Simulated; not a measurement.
# B_C-B_C in C (Fd-3m), charge 0, part 2 of 2

One charge state (0) of a complex in C (Fd-3m), run in a cell of 216 host atoms with 2 B put on sites of the host.

Plane-wave PAW DFT, LDA; relaxation and single points of a defect supercell.

So far: The starting structure; Geometry, LDA.

## 3. Single point on the relaxed structure

Level of this step: plane-wave PAW DFT, LDA; single point of a neutral defect supercell on the structure relaxed with LDA.

This run also reports how far each state near the gap is spread.

File q0.point/input.yaml:

```yaml
crystal:
  checkpoint: "../q0.relax_smeared.run"
  host: checkpoint
basis:
  ecutwfc: 420
  xc_grid: 2
hamiltonian:
  xc: lda
kpoints:
  mp_grid: { grid: [1, 1, 1] }
scf:
  occupations: { method: fermi_dirac, width: 0.01 }
  max_iter: 80
output:
  forces: true
  eigenvalues: true
  charged_corrections:
    epsilon: 5.87
    static_epsilon: 5.87
    defect_position: [0.375, 0.375, 0.375]
  eigenstates: { localisation: true }
  populations: true
  band_densities: [{ bands: [v1, v1] }, { bands: [c1, c1] }]
  write_density: true
  write_potential: true
  volumetric_format: npy
checkpoint:
  write: "../q0.point.run"
  compress: false
  write_wavefunctions: false
  write_every: 100000
```

Run with:

```bash
dft run input.yaml --threads 4 --pin off --max-ram 14131MiB --backend cpu --events-out ev --progress --plain --runs-dir out
```

Numbers of over 12 decimals in the logs are rounded to 6 here.

The program printed:

```text
[...]
Warning: the atoms were moved onto the symmetric positions of the space group found under crystal.symmetry.tolerance 1.0e-5 (fractional; [...]
crystal.checkpoint: the structure is that of <dir>, a `relax` run, at its step 7: its result, under lda at a charge of 0 e; 216 atoms read, 0 with a starting moment; no density is read with it (checkpoint.read); crystal.structure_sha256 for this input is
[...]
Crystal: 216 atoms, lattice volume = 1189.395 Å³
Basis set: ecut = 420 eV, 23127 PW (Γ), exchange–correlation on 144×144×144 points (8 copies of the dense FFT grid, shifted against one another)
Bands: 647, of which v1, the nominal top of the filled ones, is band 431 counted from 1 (430 counted from 0)
Symmetry: 4 space group operations
[...]
k-points: 1
[...]
SCF iter   1: F=—  HF=-52296.449298 eV  |F-HF|=—  |Δ(HF+E_count)|=         —  Δρ=9.94e-3  dr2=1.51e0  ethr=1.77e-3  ⟨swp⟩=6.0  Hψ=2925  notcnv=0  defer=34
[...]
SCF iter   7: F=-52296.095623 eV  HF=-52296.095623 eV  |F-HF|=2.46e-8  |Δ(HF+E_count)|=   4.12e-7  Δρ=1.27e-6  dr2=3.18e-8  ethr=1.16e-11  ⟨swp⟩=17.0  Hψ=5264  notcnv=0
SCF 1 converged in 7 iterations: F = -52296.095623 eV  dr2 = 3.18e-8
[...]
SCF converged after 7 iterations
Free energy (F): -52296.095623 eV
[...]
Internal energy: -52296.095623 eV  (E = F + TS)
E sigma→0 (E₀):  -52296.095623 eV
Fermi energy:    14.079183 eV
[...]
--- Forces (eV/Å), atoms counted from 1 ---
  atom   1  C      0.00082742    -0.00009024    -0.00009024
  atom   2  C     -0.00064884    -0.00053469    -0.00053469
  [... 13 atoms left out ...]
  atom  16  C      0.00130939     0.00257175     0.00162158
  [... 14 atoms left out ...]
  atom  31  C      0.00130939     0.00162158     0.00257175
  [... 7 atoms left out ...]
  atom  39  C     -0.00064841     0.00061964     0.00007468
  atom  40  C     -0.00064841     0.00007468     0.00061964
  [... 37 atoms left out ...]
  atom  78  C     -0.00168192     0.00067485     0.00067485
  [... 26 atoms left out ...]
  atom 105  B      0.00004248    -0.00345819    -0.00345819
  atom 106  C      0.00168192    -0.00067485    -0.00067485
  atom 107  C     -0.00130939    -0.00162158    -0.00257175
  atom 108  C     -0.00130939    -0.00257175    -0.00162158
  atom 109  B     -0.00004248     0.00345819     0.00345819
  [... 107 atoms left out ...]
  max |Σ_I F_I| component: 5.58e-18 eV/Å
--- Band table (eV) ---
[...]
--- Löwdin populations: 216 sites ---
  site symbol       q [e]
     0      C      3.9853
     1      C      3.9835
  [... 13 atoms left out ...]
    15      C      4.0688
  [... 14 atoms left out ...]
    30      C      4.0688
  [... 7 atoms left out ...]
    38      C      3.9764
    39      C      3.9764
  [... 37 atoms left out ...]
    77      C      4.0687
  [... 26 atoms left out ...]
   104      B      2.9510
   105      C      4.0687
   106      C      4.0688
   107      C      4.0688
   108      B      2.9510
  [... 107 atoms left out ...]
  spilling = 0.003229 (of n_electrons = 862.000000)
--- Band densities, each state counted as filled ---
  window                                       electrons  max residual (eV)  cut levels
  bands: [v1, v1]                               2.000000             3.4e-9           1
  bands: [c1, c1]                               2.000000             1.1e-4           0
```

Elapsed: 44 s, on 4 threads of Arm Neoverse V1, shared host; peak memory 2.1 GiB.

From eigenstates.tsv, first k-point; energies on the run's zero. The participation number counts the atoms that a state is spread over, of 216; bands count from 0.

```tsv
spin	band	energy (eV)	occupation	participation	largest share on	share
both	425	12.271	2.00	132.7	C35	0.02
both	426	12.434	2.00	85.5	B105	0.04
both	427	12.434	2.00	85.5	C78	0.05
both	428	13.331	2.00	118.1	B105	0.05
both	429	13.618	2.00	202.8	C16	0.01
both	430	13.618	2.00	202.8	C78	0.01
both	431	14.533	0.00	12.7	B105	0.19
both	432	17.773	0.00	200.3	C1	0.01
both	433	17.788	0.00	199.8	C70	0.01
both	434	17.789	0.00	199.8	C73	0.01
both	435	17.806	0.00	196.7	C155	0.01
```

Under LDA at the zone centre alone, the highest filled state is spread over 203 of 216 atoms, and the lowest empty one, 0.91 eV above it, is spread over 13 of 216 atoms.

Löwdin populations of the atoms near the centre, and their excess over far atoms of the same element, which can also hold differences between inequivalent host sites (the log counts sites from 0):

```tsv
atom	distance from the centre (Å)	electrons	excess
B109	0.93	2.951	-
B105	0.94	2.951	-
C106	1.95	4.069	0.082
C107	1.95	4.069	0.082
C108	1.95	4.069	0.082
C16	1.96	4.069	0.082
C31	1.96	4.069	0.082
C78	1.96	4.069	0.082
```

Smooth density of the highest filled band in the ac plane at fractional y = 0.375, through the centre, with atoms of C within 0.45 Å of it.

Ten steps, logarithmic in the rise over the least value, from '_' (0.00 × 1e-2 Å⁻³) to '@' (1.83 × 1e-2 Å⁻³), each cell a mean:
```
**--....__..--++####**==..____..::++####**==........--++####
==::______..--**##**==::______..--**##**==::..__....--**##**
..____::--..__--++==..____::--..__--++==..____::--..__--++==
____::++**++::__....____::++**++::__....____::++**++........
..--++####**==..____..--++####**--..__....::++####**==......
..--**##**==..______..--**##**==..____....--**##**==::__....
..__--++==..____::--..__--++==..____::--..__::==--..____::--
++::......__..--++##++::__....____--**##++::......____::++**
**==..__..::==**##%%**==........::**%%%%##==........--++####
==::__......==##%%**==::____....::**####++::________--**##**
..__..--==::..==++==..__..--==::....==--..____::--..__--++--
____--++##**--......__::==##%%##--..::..____::++**++::__....
..--**##%%##==......::==##@@@@%%++........--++####**--..____
..==##%%**==::__......--**%%%%##--____..__--**##**==::______
..__--++--..__..----..__--++++--..__::--::__--++--..____::--
++::..::..__::++####++::__::::..__::++**++::__....____::++**
**--........==##@@@@##==::......--**##%%##==..______--++####
==::__......==%%@@%%**--........==##%%##++::____..__--**##**
..____..::::..++##**--..__::--::..==**==::____::--..__--++--
____--++**==::......____::++##**--..::::____::++**++..__....
..--**%%%%**--::......--++##%%##++::..__..--++####**--..____
..--##%%##++::........--**%%##++--..____..--**##**==::____..
..__--++==::____::::....--++==..____::--..__--++==..____..::
==........____::++**++::__....____::++**++::__::..____::++**
```
Columns run along a (10.6 Å), rows up along c (10.6 Å). Atoms in or near the plane, at fractional coordinates: C at (0.00, 0.00), C at (0.17, 0.17), C at (0.08, 0.08), C at (0.00, 0.33), C at (0.17, 0.50), C at (0.08, 0.42), C at (0.25, 0.58), C at (0.00, 0.67), C at (0.17, 0.83), C at (0.08, 0.75), C at (0.25, 0.92), C at (0.33, 0.00), C at (0.50, 0.17), C at (0.42, 0.08) and more.

Smooth density of the lowest empty band in the ac plane at fractional y = 0.375, through the centre, with atoms of C within 0.45 Å of it.

Ten steps, logarithmic in the rise over the least value, from '_' (0.00 Å⁻³) to '@' (0.36 Å⁻³), each cell a mean:
```
__..____________________________________________________..__
________________________________________________________....
__________________________________________________......____
____________________________________________________....____
______________________________________________....__________
________________________..______________..::..______________
______________________....______________..----..____________
____________________________________::::......______________
______________________________....__::--::__________________
__________..::::______________--++++::....__________________
________..::::::________......==****==..____________________
________..::..__________..----::====--..____________________
__________________::====----++==..__________________________
________________::++##%%%%++::--::__________________________
________________--##@@@@@@##--__..________....______________
..__________....::##@@@@%%**--______________________________
____________::======**##**==::______________________________
________..::..--++==..::::..______....______________________
______..==++++--::--..________..::::..______________________
________--****==______________::::....______________________
____::--..--==::______________....__________________________
____..--::__________________________________________________
::::......________________________________________________..
::--..______________....____________________________________
```
Columns run along a (10.6 Å), rows up along c (10.6 Å). Atoms in or near the plane, at fractional coordinates: C at (0.00, 0.00), C at (0.17, 0.17), C at (0.08, 0.08), C at (0.00, 0.33), C at (0.17, 0.50), C at (0.08, 0.42), C at (0.25, 0.58), C at (0.00, 0.67), C at (0.17, 0.83), C at (0.08, 0.75), C at (0.25, 0.92), C at (0.33, 0.00), C at (0.50, 0.17), C at (0.42, 0.08) and more.

Electrostatic potential energy in the ac plane at fractional y = 0.375, through the centre, with atoms of C within 0.45 Å of it. With pseudopotentials it is smooth inside the atoms' cores, unlike the true potential.

Ten even steps from '0' (-25 eV) to '9' (15 eV), each cell a mean:
```
269999866326999986642699998664
899998501689999850168999985016
999976523899997652479999765248
999720478999972047899997204789
986632699998663269999866426999
840178999985016899998501689999
652489999765248999976524799997
047899997204789999720478999972
269999866326999986642699998664
899998401789999850168999984016
999976524899997652479999765248
999720489999984158899997204789
986643699999765479999866426999
850168999997337899998501689999
652389999887668999976523799997
047899998447899999720478999972
269999876457999986642699998664
899998623789999850168999985016
999976535899997652379999765238
999720489999972047899997204789
986632699998664269999866426999
850168999985016899998501689999
652489999765248999976523799997
047899997204789999720478999972
```
Columns run along a (10.6 Å; values clipped at the 3rd and 97th percentile), rows up along c (10.6 Å). Atoms in or near the plane, at fractional coordinates: C at (0.00, 0.00), C at (0.17, 0.17), C at (0.08, 0.08), C at (0.00, 0.33), C at (0.17, 0.50), C at (0.08, 0.42), C at (0.25, 0.58), C at (0.00, 0.67), C at (0.17, 0.83), C at (0.08, 0.75), C at (0.25, 0.92), C at (0.33, 0.00), C at (0.50, 0.17), C at (0.42, 0.08) and more.

From the caveats of place-levels on the LDA run of this state at the zone centre alone, each cut to its opening words:

- charge 0: its only k-point is the zone centre, where a defect's energies can be off by tenths of an eV or more

## 4. What came out

```json
{
 "charge": "0",
 "total moment": "none, the run has no spin polarisation",
 "energy gained in the first finished relaxation of this state as set up": "13.85 eV, from the randomly displaced start",
 "largest displacement from the ideal sites": "0.17 Å",
 "atoms nearest to the centre": "B 0.93, B 0.94, C 1.95, C 1.95, C 1.95, C 1.96, C 1.96, C 1.96 Å",
 "highest filled state at the first k-point": "spread over 203 of 216 atoms",
 "lowest empty state at the first k-point": "0.91 eV above it, spread over 13 of 216 atoms"
}
```

At charge 0 the cell relaxes by 13.85 eV from its start (a figure that depends in part on that start) in its first finished relaxation; after the last one (LDA) atoms stand up to 0.17 Å from the ideal sites; at the first k-point the highest filled state is spread over 203 of 216 atoms and the lowest empty one lies 0.91 eV above it. place-levels (LDA) holds charge 0 at 0 μB (lowest) and 2 μB (0.65 eV over the lowest), and puts (0/−1) at 1.13 eV above the valence top, with a gap of 4.17 eV. The energy fell by 13.846 eV from the randomly displaced start; against the sites as typed, B109 ends farthest off, by 0.17 Å, once the mean shift is taken out. Keep in mind: LDA makes the gap too small and tends to spread out bound carriers.

[Logs are printed without paths, hosts, clocks, repeated set-up lines and the standing remarks that a program may print on its own settings, such as how far it seeks lower states.]

[Hosts, paths, dates, database ids (printed as entryN), source tags and the programs' standing remarks are cut or masked in the printed files.]

[A defect's name tells the site on which it was built; relaxed atoms can leave that site.]

[For some hosts the program warned that the k-mesh of the response run may be too coarse for force constants and the static dielectric constant; such warnings are not shown here.]
